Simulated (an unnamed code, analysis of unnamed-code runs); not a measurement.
**The substitutional impurity Te_Si in Si (Fd-3m) at charge 0**

One charge state (0) of a substitutional impurity in Si (Fd-3m), run in a cell of 64 host atoms with 1 Si taken out and 1 Te put in.

Program: the unnamed code. Level of theory: plane-wave PAW DFT, PBE; relaxation and single points of a defect supercell. Results are calculated unless marked as measured.

## 1. Starting point

The cell holds 64 atoms: 63 Si and 1 Te. Cell: a = 10.940 Å, b = 10.940 Å, c = 10.940 Å, α = 90.0°, β = 90.0°, γ = 90.0°. It derives from Si (space group Fd-3m). Nearest the centre at fractional (0.500, 0.500, 0.500): Te57 at 0.00 Å, Si16 at 2.37 Å, Si38 at 2.37 Å, Si23 at 2.37 Å, Si61 at 2.37 Å, Si28 at 3.87 Å, Si19 at 3.87 Å, Si12 at 3.87 Å.

As a file:

```xyz
64
Lattice="10.9396 0.0000 0.0000 0.0000 10.9396 0.0000 0.0000 0.0000 10.9396" Properties=species:S:1:pos:R:3 pbc="T T T"
Si    0.0000    0.0000    0.0000
Si    0.0000    2.7349    2.7349
Si    2.7349    0.0000    2.7349
Si    2.7349    2.7349    0.0000
Si    1.3675    1.3675    1.3675
Si    1.3675    4.1024    4.1024
Si    4.1024    1.3675    4.1024
Si    4.1024    4.1024    1.3675
Si    0.0000    0.0000    5.4698
Si    0.0000    2.7349    8.2047
Si    2.7349    0.0000    8.2047
Si    2.7349    2.7349    5.4698
Si    1.3675    1.3675    6.8373
Si    1.3675    4.1024    9.5722
Si    4.1024    1.3675    9.5722
Si    4.1024    4.1024    6.8373
Si    0.0000    5.4698    0.0000
Si    0.0000    8.2047    2.7349
Si    2.7349    5.4698    2.7349
Si    2.7349    8.2047    0.0000
Si    1.3675    6.8373    1.3675
Si    1.3675    9.5722    4.1024
Si    4.1024    6.8373    4.1024
Si    4.1024    9.5722    1.3675
Si    0.0000    5.4698    5.4698
Si    0.0000    8.2047    8.2047
Si    2.7349    5.4698    8.2047
Si    2.7349    8.2047    5.4698
Si    1.3675    6.8373    6.8373
Si    1.3675    9.5722    9.5722
Si    4.1024    6.8373    9.5722
Si    4.1024    9.5722    6.8373
Si    5.4698    0.0000    0.0000
Si    5.4698    2.7349    2.7349
Si    8.2047    0.0000    2.7349
Si    8.2047    2.7349    0.0000
Si    6.8373    1.3675    1.3675
Si    6.8373    4.1024    4.1024
Si    9.5722    1.3675    4.1024
Si    9.5722    4.1024    1.3675
Si    5.4698    0.0000    5.4698
Si    5.4698    2.7349    8.2047
Si    8.2047    0.0000    8.2047
Si    8.2047    2.7349    5.4698
Si    6.8373    1.3675    6.8373
Si    6.8373    4.1024    9.5722
Si    9.5722    1.3675    9.5722
Si    9.5722    4.1024    6.8373
Si    5.4698    5.4698    0.0000
Si    5.4698    8.2047    2.7349
Si    8.2047    5.4698    2.7349
Si    8.2047    8.2047    0.0000
Si    6.8373    6.8373    1.3675
Si    6.8373    9.5722    4.1024
Si    9.5722    6.8373    4.1024
Si    9.5722    9.5722    1.3675
Te    5.4698    5.4698    5.4698
Si    5.4698    8.2047    8.2047
Si    8.2047    5.4698    8.2047
Si    8.2047    8.2047    5.4698
Si    6.8373    6.8373    6.8373
Si    6.8373    9.5722    9.5722
Si    9.5722    6.8373    9.5722
Si    9.5722    9.5722    6.8373
```

Screening for the image-charge correction: ε∞ = 12.98, ε0 = 12.98, from a response run on this crystal (DFPT, PBE) at that run's own cell.

The cell's shortest repeat is 10.9 Å.

## 2. Relaxing the atoms, PBE

Each atom starts 0.05 Å or so off its site in a random direction: a symmetric start keeps its symmetry, and would miss off-centre moves and Jahn–Teller distortions. Forces are taken at the zone centre alone.

Input file q0.relax_smeared/input.yaml:

```yaml
crystal:
  lattice:
    - [5.46982097, 0.0, 0.0]
    - [0.0, 5.46982097, 0.0]
    - [0.0, 0.0, 5.46982097]
  atoms:
    - { symbol: Si, position: [0.0, 0.0, 0.0] }
    - { symbol: Si, position: [0.0, 0.5, 0.5] }
    - { symbol: Si, position: [0.5, 0.0, 0.5] }
    - { symbol: Si, position: [0.5, 0.5, 0.0] }
    - { symbol: Si, position: [0.25, 0.25, 0.25] }
    - { symbol: Si, position: [0.25, 0.75, 0.75] }
    - { symbol: Si, position: [0.75, 0.25, 0.75] }
    - { symbol: Si, position: [0.75, 0.75, 0.25] }
  supercell: [2, 2, 2]
  defects: [{ substitution: { at: 56, symbol: Te } }]
basis:
  ecutwfc: 420
  xc_grid: 2
hamiltonian:
  xc: pbe
kpoints:
  mp_grid: { grid: [1, 1, 1] }
scf:
  occupations: { method: fermi_dirac, width: 0.01 }
  max_iter: 80
output:
  forces: true
  charged_corrections: { epsilon: 12.98, static_epsilon: 12.98 }
relax:
  f_tol: 0.01
  max_steps: 80
  random_displacement: { amplitude: 0.05, seed: 2970 }
checkpoint:
  write: "../q0.relax_smeared.run"
  compress: false
  write_wavefunctions: true
  write_every: 100000
```

Run with:

```bash
> dft run input.yaml --threads 4 --pin off --max-ram 8478MiB --backend cpu --events-out ev --progress --plain --runs-dir out
```

Numbers of over 12 decimals in the logs are rounded to 6 here.

Output:

```text
[... repeated set-up lines and file paths are left out, and long positions are rounded to six places ...]
Engine: dft, aarch64-unknown-linux-gnu
Pseudopotentials: kind: paw
Pseudopotential: Si, paw, valence charge 4, recommended cutoff 420 eV (normal), Si.paw
Pseudopotential: Te, paw, valence charge 16, recommended cutoff 420 eV (normal), Te.paw
Functional definition: PBE
  parameter kappa = 0.804
  parameter beta = 0.066725
  exchange = pbe_x(kappa = kappa, mu = beta*pi^2/3)
  correlation = pbe_c(beta = beta)
Crystal: 64 atoms, lattice volume = 1309.210 Å³
Basis set: ecut = 420 eV, 25677 PW (Γ), exchange–correlation on 150×150×150 points (8 copies of the dense FFT grid, shifted against one another)
Bands: 198, of which v1, the nominal top of the filled ones, is band 134 counted from 1 (133 counted from 0)
Symmetry: 1 space group operations
k-points: 1
Non-local potential: Si, projectors of the file, l = 0: 2, l = 1: 2, l = 2: 2
Non-local potential: Te, projectors of the file, l = 0: 2, l = 1: 2, l = 2: 2, l = 3: 2
PAW form: soft (Blöchl's): semilocal exchange-correlation on the pseudo side does not see the compensation charge
PAW one-centre angular grid: Si, 110 points (default); XC on 64 Gauss nodes
PAW one-centre angular grid: Te, 590 points (default); XC on 64 Gauss nodes
Initial density: superposition of atomic densities (neutral atoms: chi_scale 0, normalization atom), corrected by the library's trained network
Initial wavefunctions: pseudopotential atomic-orbital guess
Functional: x = pbe(κ = 0.804, μ = 0.219515), c = pbe(β = 0.066725)
SCF iter   1: F=—  HF=-47025.050202 eV  |F-HF|=—  |Δ(HF+E_count)|=         —  Δρ=2.79e-3  dr2=2.48e-1  ethr=1.77e-3  ⟨swp⟩=8.0  Hψ=1062  notcnv=0  defer=19
preconditioner: auto → Resta (q_TF=auto, 2.094 Å⁻¹)  ε∞=5.3  [insulator: Δε(μ)=0.055 eV  Ē_g=7.911 eV  σ=0.010 eV  W_gap=0.88  n_scr=202 (ndim 8)  ℏωp=16.5 eV  f_vac=0.000  D(μ)=22.57/eV (n_scr^D=122)  ε∞_Penn≈5.3]
SCF iter   2: F=—  HF=-47025.016887 eV  |F-HF|=—  |Δ(HF+E_count)|=   3.33e-2  Δρ=1.42e-3  dr2=4.99e-2  ethr=9.26e-5  ⟨swp⟩=3.0  Hψ=246  notcnv=0  defer=49
SCF iter   3: F=—  HF=-47025.011519 eV  |F-HF|=—  |Δ(HF+E_count)|=   5.37e-3  Δρ=6.54e-4  dr2=1.65e-2  ethr=1.86e-5  ⟨swp⟩=2.0  Hψ=245  notcnv=0  defer=49
SCF iter   4: F=—  HF=-47025.011227 eV  |F-HF|=—  |Δ(HF+E_count)|=   2.92e-4  Δρ=2.33e-4  dr2=1.89e-3  ethr=6.16e-6  ⟨swp⟩=2.0  Hψ=235  notcnv=0  defer=49
SCF iter   5: F=—  HF=-47025.011096 eV  |F-HF|=—  |Δ(HF+E_count)|=   1.31e-4  Δρ=9.95e-5  dr2=2.16e-4  ethr=7.03e-7  ⟨swp⟩=2.0  Hψ=279  notcnv=0  defer=49
SCF iter   6: F=—  HF=-47025.011265 eV  |F-HF|=—  |Δ(HF+E_count)|=   1.69e-4  Δρ=3.37e-5  dr2=4.23e-5  ethr=8.06e-8  ⟨swp⟩=2.0  Hψ=279  notcnv=0  defer=49
SCF iter   7: F=—  HF=-47025.011286 eV  |F-HF|=—  |Δ(HF+E_count)|=   2.10e-5  Δρ=9.02e-6  dr2=3.11e-6  ethr=1.58e-8  ⟨swp⟩=2.0  Hψ=275  notcnv=0  defer=49
SCF iter   8: F=-47025.011288 eV  HF=-47025.011288 eV  |F-HF|=9.87e-9  |Δ(HF+E_count)|=   1.39e-6  Δρ=3.25e-6  dr2=3.51e-7  ethr=9.33e-10  ⟨swp⟩=4.0  Hψ=601  notcnv=0
SCF 1 converged in 8 iterations: F = -47025.011288 eV  dr2 = 3.51e-7
  greatest PAW one-centre occupation: 0.998 electrons in one spin orbital (limit 2), on the Te atom at site 56 (counted from 0), in its partial waves of l = 2
relax step   1: F+E_penalty+E_count = -47025.01128762 eV  Δ(F+E_penalty+E_count) = +0.000e0 eV  max|allowed force component| = 2.750e0 eV/Å  Δτ_max = 0.0000 Å  (8 SCF iters, dr2 threshold 2.50e-6 eV, accepted)
[... the SCF cycles and remarks between the steps are left out from here to the last step ...]
relax step   2: F+E_penalty+E_count = -47027.61495426 eV  Δ(F+E_penalty+E_count) = -2.604e0 eV  max|allowed force component| = 1.073e0 eV/Å  Δτ_max = 0.1949 Å  (6 SCF iters, dr2 threshold 1.00e-4 eV, accepted)
relax step   3: F+E_penalty+E_count = -47028.12594633 eV  Δ(F+E_penalty+E_count) = -5.110e-1 eV  max|allowed force component| = 2.958e-1 eV/Å  Δτ_max = 0.2000 Å  (5 SCF iters, dr2 threshold 7.20e-5 eV, accepted)
relax step   4: F+E_penalty+E_count = -47028.17912106 eV  Δ(F+E_penalty+E_count) = -5.317e-2 eV  max|allowed force component| = 7.380e-2 eV/Å  Δτ_max = 0.0431 Å  (5 SCF iters, dr2 threshold 6.64e-6 eV, accepted)
relax step   5: F+E_penalty+E_count = -47028.18132542 eV  Δ(F+E_penalty+E_count) = -2.204e-3 eV  max|allowed force component| = 3.782e-3 eV/Å  Δτ_max = 0.0112 Å  (5 SCF iters, dr2 threshold 3.40e-7 eV, accepted)
iter 1 solved again at ethr=4.39e-11 eV; its pass at ethr=3.10e-3 eV (dr2=1.18e-7 eV) is discarded
SCF iter   1: F=—  HF=-47028.181370 eV  |F-HF|=—  |Δ(HF+E_count)|=         —  Δρ=2.40e-6  dr2=1.28e-7  ethr=4.39e-11  ⟨swp⟩=3.0  Hψ=714  notcnv=0  defer=49
SCF iter   2: F=-47028.181325 eV  HF=-47028.181325 eV  |F-HF|=1.79e-8  |Δ(HF+E_count)|=   4.45e-5  Δρ=1.58e-6  dr2=3.48e-8  ethr=3.73e-11  ⟨swp⟩=2.0  Hψ=745  notcnv=0
SCF 6 converged in 2 iterations: F = -47028.181325 eV  dr2 = 3.48e-8
relax step   6: F+E_penalty+E_count = -47028.18132546 eV  Δ(F+E_penalty+E_count) = -4.008e-8 eV  max|allowed force component| = 3.764e-3 eV/Å  Δτ_max = 0.0000 Å  (2 SCF iters, accepted)
NSCF: frozen V_eff on 1 k-points
the band table was solved once a step of the walk had ended and its energy, with any forces and stress, was formed, with the checks that follow a solve (1070 applications of the Hamiltonian). They found nothing against the state; [...]
SCF converged after 2 iterations
Free energy (F): -47028.181325 eV
Harris-Foulkes:  -47028.181325 eV  (|F-HF|=1.79e-8)
Internal energy: -47028.181325 eV  (E = F + TS)
E sigma→0 (E₀):  -47028.181325 eV
Fermi energy:    6.632996 eV
--- Per-component energies (eV) ---
  E_band       = -2.554220
  E_kinetic    = 2733.394864
  E_local      = -3828.895256  (includes V_loc(G=0)·N_el)
  E_nonlocal   = 1319.174589
  E_hartree    = 1679.149165
  E_xc         = -3598.464790
  E_vxc        = -3046.033849  (∫ρ·V_xc dr)
  E_paw        = -36970.223751  (= ΣΔE_a)
  E_vpaw       = -538.492606  (= ΣTr[D̂ρ^β])
  E_aug_tail   = 0.000168  (compensation charges beyond the density's cutoff)
  E_ewald      = -8362.316315
  E_smearing   = -0.000000  (= −TS)
  E_closure    = -0.000000  (closes the sum)
  Σ components = -47028.181325   (vs F -47028.181325, Δ=0.00e0)
--- Forces (eV/Å), atoms counted from 1 ---
  atom   1  Si     0.00169694    -0.00002951    -0.00026028
  atom   2  Si     0.00121811    -0.00023131    -0.00057963
  [... 9 atoms left out ...]
  atom  12  Si    -0.00256934    -0.00315545     0.00033522
  [... 3 atoms left out ...]
  atom  16  Si     0.00139366     0.00136587    -0.00079435
  [... 2 atoms left out ...]
  atom  19  Si     0.00047878     0.00178982    -0.00105041
  [... 3 atoms left out ...]
  atom  23  Si    -0.00071963    -0.00242578     0.00065871
  [... 4 atoms left out ...]
  atom  28  Si    -0.00232429    -0.00140642    -0.00084174
  [... 9 atoms left out ...]
  atom  38  Si    -0.00110004    -0.00212518     0.00004074
  [... 3 atoms left out ...]
  atom  42  Si    -0.00017421    -0.00045901     0.00063003
  [... 1 atom left out ...]
  atom  44  Si    -0.00001682    -0.00236085    -0.00097626
  [... 12 atoms left out ...]
  atom  57  Te     0.00197225     0.00054389     0.00098570
  [... 3 atoms left out ...]
  atom  61  Si    -0.00225574    -0.00011268    -0.00051016
  [... 3 atoms left out ...]
  max |Σ_I F_I| component: 3.04e-5 eV/Å
--- Band table (eV) ---
  k-point 0: bands = ["-31.1035", "-31.1034", "-31.1034", "-31.0983", [... 190 left out ...] "10.8258", "10.9231", "10.9232", "10.9233"]
--- Relaxed structure (6 steps of the walk, 6 accepted, 0 SCFs on fresh bases) ---
  F+E_penalty+E_count = -47028.18132546 eV   max|allowed force component| = 3.764e-3 eV/Å
  atoms:
    - { symbol: Si, position: [-0.000252, -0.000205, -0.000320] }
    - { symbol: Si, position: [-0.000760, 0.249711, 0.249621] }
    [... 9 atoms left out ...]
    - { symbol: Si, position: [0.246539, 0.246540, 0.498155] }
    [... 3 atoms left out ...]
    - { symbol: Si, position: [0.356435, 0.356417, 0.643013] }
    [... 2 atoms left out ...]
    - { symbol: Si, position: [0.246468, 0.498223, 0.246404] }
    [... 3 atoms left out ...]
    - { symbol: Si, position: [0.356345, 0.643167, 0.356244] }
    [... 4 atoms left out ...]
    - { symbol: Si, position: [0.246506, 0.753101, 0.501143] }
    [... 9 atoms left out ...]
    - { symbol: Si, position: [0.642995, 0.356557, 0.356418] }
    [... 3 atoms left out ...]
    - { symbol: Si, position: [0.501287, 0.246486, 0.752888] }
    [... 1 atom left out ...]
    - { symbol: Si, position: [0.753022, 0.246577, 0.501150] }
    [... 12 atoms left out ...]
    - { symbol: Te, position: [0.499641, 0.499847, 0.499651] }
    [... 3 atoms left out ...]
    - { symbol: Si, position: [0.643120, 0.643059, 0.642976] }
    [... 3 atoms left out ...]
```

The job ended after 43 s (4 threads of Arm Neoverse V2, shared host; peak memory 1.1 GiB).

Relaxation path:

```
step  energy less that of the first step (eV)  largest force component (eV/Å)
   1                                   0.0000                          2.7501
   2                                  -2.6037                          1.0733
   3                                  -3.1147                          0.2958
   4                                  -3.1678                          0.0738
   5                                  -3.1700                          0.0038
   6                                  -3.1700                          0.0038
```

The atoms that moved most (Å, from the sites as typed, ahead of the random displacement, the mean shift of all atoms taken out):

```
atom      dx      dy      dz  length
Si23  -0.201   0.201  -0.202   0.349
Si16  -0.200  -0.201   0.201   0.348
Si61   0.201   0.200   0.200   0.347
Si38   0.200  -0.199  -0.200   0.345
Si28  -0.036   0.036   0.016   0.053
Si19  -0.036  -0.017  -0.036   0.053
Si42   0.017  -0.036   0.035   0.053
Si50   0.016   0.035  -0.036   0.053
```

The largest force component ends at 0.0038 eV/Å, within the tolerance of 0.01 eV/Å. The energy fell by 3.17 eV, counted from the randomly displaced start.

Neighbours of Te57 at the end:

```
atom  distance (Å)
Si38         2.715
Si16         2.716
Si61         2.716
Si23         2.716
Si27         3.917
Si28         3.917
Si58         3.917
Si12         3.917
Si19         3.917
Si50         3.918
Si60         3.918
Si34         3.918
Si42         3.919
Si51         3.919
Si59         3.919
Si44         3.919
```

[end of part 1 of 2]

[Logs are printed without paths, hosts, clocks, repeated set-up lines and the standing remarks that a program may print on its own settings, such as how far it seeks lower states.]

[Hosts, paths, dates, database ids (printed as entryN), source tags and the programs' standing remarks are cut or masked in the printed files.]

[A defect's name tells the site on which it was built; relaxed atoms can leave that site.]

[For some hosts the program warned that the k-mesh of the response run may be too coarse for force constants and the static dielectric constant; such warnings are not shown here.]
